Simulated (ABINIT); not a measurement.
## MgO (P6_3mc): making up for missing bands

Can a closure trick stand in for empty bands in GW on MgO (P6_3mc)?

Program: ABINIT 10.8.3. Level of theory: PBEsol and many-body steps on it, plane waves. Results are calculated unless marked as measured.

## Step 1: The starting structure

The structure is hexagonal, space group P6_3mc (No. 186). The conventional cell has a = 3.308 Å, b = 3.308 Å, c = 4.983 Å, α = 90.00°, β = 90.00°, γ = 120.00°. Nearest to Mg lie 4 O at 1.97 to 1.99 Å. Nearest to O lie 4 Mg at 1.97 to 1.99 Å. Farther neighbours and most contacts between anions are not listed.

The cell and positions are those that the Materials Project relaxed with its own functionals (PBE, PBE+U or r2SCAN), kept fixed. This is not the form that MgO usually takes at ambient conditions.

## Step 2: Empty states on the mesh, 3×3×2 mesh, 89 bands

This step: ABINIT 10.8.3; DFT, PBEsol, plane waves, norm-conserving pseudopotentials.

The sums over transitions need many empty states on a uniform mesh; this step solves for them.

run.abi reads:

```
acell 3*1.0 Angstrom
rprim 
  3.307786986490 0.000000000027 0.000000000000
  -1.653893493269 2.864627560595 0.000000000000
  0.000000000000 0.000000000000 4.982881670000
ntypat 2
znucl 12 8
natom 4
typat 1 1 2 2
xred 
  0.333333333333 0.666666666667 0.002159740000
  0.666666666667 0.333333333333 0.502159740000
  0.333333333333 0.666666666667 0.402440260000
  0.666666666667 0.333333333333 0.902440260000
pp_dirpath "pseudos"
pseudos "Mg.upf, O.upf"
ecut 38
ngkpt 3 3 2
nshiftk 1
shiftk 0 0 0
kptopt 1
chksymbreak 0
iscf -2
irdden 1
istwfk *1
nband 89
nbdbuf 8
tolwfr 1e-09
nstep 60
prtvol 0
indata_prefix "in"
outdata_prefix "out"
tmpdata_prefix "tmp"
```

On the command line:

```console
> OMP_NUM_THREADS=1 mpirun -n 4 abinit run.abi > log
```

Numbers of over 12 decimals in the logs are rounded to 6 here.

Log:

```text
.Version 10.8.3 of ABINIT. v10.8.2 released Aug 2026.

 Symmetries : space group P6_3 m c (#186); Bravais hP (primitive hexag.)
[... echo of the input left out ...]
== DATASET  1 ==================================================================
-   mpi_nproc: 4, omp_nthreads: 1 (-1 if OMP is not activated)

--- !DatasetInfo
iteration_state: {dtset: 1, }
dimensions: {natom: 4, nkpt: 6, mband: 89, nsppol: 1, nspinor: 1, nspden: 1, mpw: 3588, }
cutoff_energies: {ecut:  38.0, pawecutdg:  -1.0, }
[...]
2.38301    2.38301    2.40675    2.44608    2.44608    2.45414    2.46406    2.46406
   2.47587    2.47587    2.52132    2.52132    2.57091    2.59533    2.61218    2.61227
   2.65232
 prteigrs : prtvol=0 or 1, do not print more k-points.

== END DATASET(S) ==============================================================
================================================================================

 -outvars: echo values of variables after computation  --------
            nband          89
             nkpt           6
          spgroup         186
 [... the other variables as echoed above ...]

 Calculation completed.
```

Run time: 12 s. Hardware: 4 MPI ranks of Arm Neoverse V2, shared host; peak memory 0.29 GiB.

Numbers from this step:

* gap: 3.365 eV
* k of the valence top: 0, 0, 0
* k of the conduction bottom: 0, 0, 0
* least direct gap: 3.365 eV
* k points computed: 6
* lowest point of the top converged band, above the valence top: 64.8774 eV

On this mesh the gap is 3.365 eV.

The density comes from a self-consistent run that is not shown.

## Step 3: Screening, 3×3×2 mesh, 81 bands, screening to 152.4 eV

The RPA dielectric matrix is built and inverted for each q.

This step: RPA screening on PBEsol, plane waves, norm-conserving pseudopotentials.

Changes to run.abi since step 2:

```diff
@@ -22,10 +22,11 @@
 chksymbreak 0
-iscf -2
-irdden 1
 istwfk *1
-nband 89
-nbdbuf 8
-tolwfr 1e-09
-nstep 60
-prtvol 0
+occopt 1
+irdwfk 1
+optdriver 3
+nband 81
+ecuteps 5.6
+inclvkb 2
+awtr 1
+symchi 1
 indata_prefix "in"
```

Log:

```text
.Version 10.8.3 of ABINIT. v10.8.2 released Aug 2026.

 Symmetries : space group P6_3 m c (#186); Bravais hP (primitive hexag.)
[... echo of the input left out ...]
== DATASET  1 ==================================================================
-   mpi_nproc: 4, omp_nthreads: 1 (-1 if OMP is not activated)

--- !DatasetInfo
iteration_state: {dtset: 1, }
dimensions: {natom: 4, nkpt: 6, mband: 81, nsppol: 1, nspinor: 1, nspden: 1, mpw: 3588, }
cutoff_energies: {ecut:  38.0, pawecutdg:  -1.0, }
electrons: {nelect:   3.20000000E+01, charge:   0.00000000E+00, occopt:   1.00000000E+00, tsmear:   1.00000000E-02, }

 SCREENING: Calculation of the susceptibility and dielectric matrices

 Based on a program developped by R.W. Godby, V. Olevano, G. Onida, and L. Reining.
 Incorporated in ABINIT by V. Olevano, G.-M. Rignanese, and M. Torrent.
.Using double precision arithmetic ; gwpc =  8

[... cell and pseudopotentials left out ...]
--------------------------------------------------------------------------------

 ==== K-mesh for the wavefunctions ====
 Number of points in the irreducible wedge :     6
[... list of points left out ...]
 Together with 12 symmetry operations and time-reversal symmetry
 yields    18 points in the full Brillouin Zone.

 ==== Q-mesh for the screening function ====
 Number of points in the irreducible wedge :     6
[... list of points left out ...]
 Together with 12 symmetry operations and time-reversal symmetry
 yields    18 points in the full Brillouin Zone.

 setmesh: FFT mesh size selected  =    24x   24x   40
          total number of points  =        23040

 vcoul_init : cutoff-mode = AUXILIARY_FUNCTION
 q-points for optical limit:   1
     1)      0.000010    0.000020    0.000030

- screening: taking advantage of time-reversal symmetry
- Maximum band index for partially occupied states nbvw = 16
- Remaining bands to be divided among processors   nbcw = 65
- Number of bands treated by each node ~16

 Number of electrons calculated from density =   32.0000; Expected =   32.0000
 average of density, n =  0.100431
 r_s =    1.3346
 omega_plasma =   30.5696 [eV]

 calculating chi0 at frequencies [eV] :
  1    0.000000E+00    0.000000E+00
  2    0.000000E+00    3.056956E+01

--------------------------------------------------------------------------------
  q-point number  1        q = ( 0.000000, 0.000000, 0.000000) [r.l.u.]
--------------------------------------------------------------------------------
[... chi0 elements left out ...]
 For q-point:  0.000010 0.000020 0.000030
  dielectric constant =   3.1508
  dielectric constant without local fields =   3.3959

  Average fulfillment of the sum rule on Im[epsilon] for q-point    1 :     45.98  [%]
[... wings left out ...]
  q-point number  2        q = ( 0.333333, 0.000000, 0.000000) [r.l.u.]
--------------------------------------------------------------------------------
[... chi0 elements left out ...]
  Average fulfillment of the sum rule on Im[epsilon] for q-point    2 :     51.57  [%]

 [... 4 further q-points ...]
```

Elapsed: 8.8 s, on 4 MPI ranks; peak memory 0.59 GiB.

This step gave:

```
ε∞ with local fields, on this mesh, along the program's q direction : 3.151
the same without local fields                                       : 3.396
plasma frequency                                                    : 30.57 eV
plane waves in the screening matrix                                 : 197
```

Local fields lower ε∞ by 7 %. On a Γ-centred mesh this coarse the value itself is usually too large, while a short band sum pulls it down.

## Step 4: 81 bands

The self-energy is evaluated for the states that the input lists, and the levels follow from it, in one-shot runs by the linearised quasiparticle equation.

This step: G0W0 on PBEsol, plane waves, norm-conserving pseudopotentials.

Changes to run.abi since step 3:

```diff
@@ -25,8 +25,15 @@
 irdwfk 1
-optdriver 3
+optdriver 4
 nband 81
+gwcalctyp 0
+ecutsigx 38
+symsigma 1
+nkptgw 1
+kptgw 
+  0.0000000000 0.0000000000 0.0000000000
+bdgw 
+  14 18
 ecuteps 5.6
-inclvkb 2
-awtr 1
-symchi 1
+irdscr 1
+ppmodel 1
 indata_prefix "in"
```

Log:

```text
.Version 10.8.3 of ABINIT. v10.8.2 released Aug 2026.

 Symmetries : space group P6_3 m c (#186); Bravais hP (primitive hexag.)
[... echo of the input left out ...]
== DATASET  1 ==================================================================
-   mpi_nproc: 4, omp_nthreads: 1 (-1 if OMP is not activated)

--- !DatasetInfo
iteration_state: {dtset: 1, }
dimensions: {natom: 4, nkpt: 6, mband: 81, nsppol: 1, nspinor: 1, nspden: 1, mpw: 3588, }
cutoff_energies: {ecut:  38.0, pawecutdg:  -1.0, }
electrons: {nelect:   3.20000000E+01, charge:   0.00000000E+00, occopt:   1.00000000E+00, tsmear:   1.00000000E-02, }

 SIGMA: Calculation of the GW corrections

 Based on a program developped by R.W. Godby, V. Olevano, G. Onida, and L. Reining.
 Incorporated in ABINIT by V. Olevano, G.-M. Rignanese, and M. Torrent.
.Using double precision arithmetic ; gwpc =  8

[... cell and pseudopotentials left out ...]
--------------------------------------------------------------------------------

 ==== K-mesh for the wavefunctions ====
 Number of points in the irreducible wedge :     6
[... list of points left out ...]
 Together with 12 symmetry operations and time-reversal symmetry
 yields    18 points in the full Brillouin Zone.

 ==== Q-mesh for screening function ====
 Number of points in the irreducible wedge :     6
[... list of points left out ...]
 Together with 12 symmetry operations and time-reversal symmetry
 yields    18 points in the full Brillouin Zone.

 vcoul_init : cutoff-mode = AUXILIARY_FUNCTION
 q-points for optical limit:   1
     1)      0.000010    0.000020    0.000030
 setmesh: FFT mesh size selected  =    32x   32x   54
          total number of points  =        55296

 Number of electrons calculated from density =   32.0000; Expected =   32.0000
 average of density, n =  0.100431
 r_s =    1.3346
 omega_plasma =   30.5696 [eV]

 === KS Band Gaps ===
  >>>> For spin  1
   Minimum direct gap =   3.3649 [eV], located at k-point      :   0.0000  0.0000  0.0000
   Fundamental gap    =   3.3649 [eV], Top of valence bands at :   0.0000  0.0000  0.0000
                                       Bottom of conduction at :   0.0000  0.0000  0.0000
 SIGMA fundamental parameters:
 PLASMON POLE MODEL  1
 number of plane-waves for SigmaX                 3549
 number of plane-waves for SigmaC and W            197
 number of plane-waves for wavefunctions          3549
 number of bands                                    81
 number of independent spin polarizations            1
 number of spinorial components                      1
 number of k-points in IBZ                           6
 number of q-points in IBZ                           6
 number of symmetry operations                      12
 number of k-points in BZ                           18
 number of q-points in BZ                           18
 number of frequencies for dSigma/dE                 9
 frequency step for dSigma/dE [eV]                0.25
 number of omega for Sigma on real axis              0
 max omega for Sigma on real axis  [eV]           0.00
 zcut for avoiding poles [eV]                     0.10

 EPSILON^-1 parameters (SCR file):
 dimension of the eps^-1 matrix on file            197
 dimension of the eps^-1 matrix used               197
 number of plane-waves for wavefunctions          3549
 number of bands                                    81
 number of q-points in IBZ                           6
 number of frequencies                               2
 number of real frequencies                          1
 number of imag frequencies                          1

 matrix elements of self-energy operator (all in [eV])

 Perturbative Calculation

--- !SelfEnergy_ee
iteration_state: {dtset: 1, }
kpoint     : [   0.000,    0.000,    0.000, ]
spin       : 1
KS_gap     :    3.365
QP_gap     :    5.343
Delta_QP_KS:    1.978
data: !SigmaeeData |
     Band     E0 <VxcDFT>   SigX SigC(E0)      Z dSigC/dE  Sig(E)    E-E0       E
       14   1.814 -19.089 -24.713   4.357   0.789  -0.268 -20.089  -0.999   0.815
       15   1.814 -19.089 -24.713   4.357   0.789  -0.268 -20.089  -0.999   0.815
       16   2.259 -19.448 -24.889   4.290   0.791  -0.265 -20.358  -0.910   1.349
       17   5.624 -10.879  -6.575  -3.051   0.853  -0.173  -9.811   1.068   6.692
       18  10.677 -10.754  -5.463  -3.637   0.855  -0.170  -9.340   1.414  12.091

== END DATASET(S) ==============================================================
================================================================================

 -outvars: echo values of variables after computation  --------
           etotal      0.0000000000E+00
            nband          81
             nkpt           6
          spgroup         186
 [... the other variables as echoed above ...]

 Calculation completed.
```

Run time: 3 s. Hardware: 4 MPI ranks; peak memory 0.14 GiB; 12 s of CPU time.

This step gave:

```
G0W0 gap on the points computed              : 5.343 eV
starting gap on the mesh                     : 3.365 eV
k of the valence top                         : 0, 0, 0
k of the conduction bottom                   : 0, 0, 0
Z at the valence top                         : 0.791
Z at the conduction bottom                   : 0.853
least direct G0W0 gap on the computed points : 5.343 eV
```

The gap on the mesh goes from 3.36 eV to 5.34 eV, a correction of +1.98 eV.

## Step 5: Screening, 3×3×2 mesh, 24 bands, screening to 152.4 eV

This step: RPA screening on PBEsol, plane waves, norm-conserving pseudopotentials.

Changes to run.abi since step 4:

```diff
@@ -25,15 +25,8 @@
 irdwfk 1
-optdriver 4
-nband 81
-gwcalctyp 0
-ecutsigx 38
-symsigma 1
-nkptgw 1
-kptgw 
-  0.0000000000 0.0000000000 0.0000000000
-bdgw 
-  14 18
+optdriver 3
+nband 24
 ecuteps 5.6
-irdscr 1
-ppmodel 1
+inclvkb 2
+awtr 1
+symchi 1
 indata_prefix "in"
```

Log:

```text
.Version 10.8.3 of ABINIT. v10.8.2 released Aug 2026.

 Symmetries : space group P6_3 m c (#186); Bravais hP (primitive hexag.)
[... echo of the input left out ...]
== DATASET  1 ==================================================================
-   mpi_nproc: 4, omp_nthreads: 1 (-1 if OMP is not activated)

--- !DatasetInfo
iteration_state: {dtset: 1, }
dimensions: {natom: 4, nkpt: 6, mband: 24, nsppol: 1, nspinor: 1, nspden: 1, mpw: 3588, }
cutoff_energies: {ecut:  38.0, pawecutdg:  -1.0, }
electrons: {nelect:   3.20000000E+01, charge:   0.00000000E+00, occopt:   1.00000000E+00, tsmear:   1.00000000E-02, }

 SCREENING: Calculation of the susceptibility and dielectric matrices

 Based on a program developped by R.W. Godby, V. Olevano, G. Onida, and L. Reining.
 Incorporated in ABINIT by V. Olevano, G.-M. Rignanese, and M. Torrent.
.Using double precision arithmetic ; gwpc =  8

[... cell and pseudopotentials left out ...]
--------------------------------------------------------------------------------

 ==== K-mesh for the wavefunctions ====
 Number of points in the irreducible wedge :     6
[... list of points left out ...]
 Together with 12 symmetry operations and time-reversal symmetry
 yields    18 points in the full Brillouin Zone.

 ==== Q-mesh for the screening function ====
 Number of points in the irreducible wedge :     6
[... list of points left out ...]
 Together with 12 symmetry operations and time-reversal symmetry
 yields    18 points in the full Brillouin Zone.

 setmesh: FFT mesh size selected  =    24x   24x   40
          total number of points  =        23040

 vcoul_init : cutoff-mode = AUXILIARY_FUNCTION
 q-points for optical limit:   1
     1)      0.000010    0.000020    0.000030

- screening: taking advantage of time-reversal symmetry
- Maximum band index for partially occupied states nbvw = 16
- Remaining bands to be divided among processors   nbcw = 8
- Number of bands treated by each node ~2

 Number of electrons calculated from density =   32.0000; Expected =   32.0000
 average of density, n =  0.100431
 r_s =    1.3346
 omega_plasma =   30.5696 [eV]

 calculating chi0 at frequencies [eV] :
  1    0.000000E+00    0.000000E+00
  2    0.000000E+00    3.056956E+01

--------------------------------------------------------------------------------
  q-point number  1        q = ( 0.000000, 0.000000, 0.000000) [r.l.u.]
--------------------------------------------------------------------------------
[... chi0 elements left out ...]
 For q-point:  0.000010 0.000020 0.000030
  dielectric constant =   3.0113
  dielectric constant without local fields =   3.1625

  Average fulfillment of the sum rule on Im[epsilon] for q-point    1 :      9.21  [%]
[... wings left out ...]
  q-point number  2        q = ( 0.333333, 0.000000, 0.000000) [r.l.u.]
--------------------------------------------------------------------------------
[... chi0 elements left out ...]
  Average fulfillment of the sum rule on Im[epsilon] for q-point    2 :     13.91  [%]

 [... 4 further q-points ...]
```

Elapsed: 2.6 s, on 4 MPI ranks; peak memory 0.13 GiB.

This step gave:

```
ε∞ with local fields, on this mesh, along the program's q direction : 3.011
the same without local fields                                       : 3.163
plasma frequency                                                    : 30.57 eV
plane waves in the screening matrix                                 : 197
```

[end of part 1 of 2]

[Paths, hosts, dates, memory and timing lines, banners, echoed tables and standing remarks are left out of the program output.]

[Logs are printed without paths, hosts, clocks, repeated set-up lines and the standing remarks that a program may print on its own settings, such as how far it seeks lower states.]

[Runs of the session that timed out or met a known fault of the program may be left out.]

[Hosts, paths, dates, database ids (printed as entryN), source tags and the programs' standing remarks are cut or masked in the printed files.]

[G0W0 gaps are taken among the corrected bands and points alone; a level outside them can change the order at an edge.]

[Where the unnamed code stands beside ABINIT at settings called matched, ABINIT's density can come from a denser mesh and the files from another edition; pairs whose starting gaps differed by over 0.03 eV were left out, so agreement reads better than it is.]
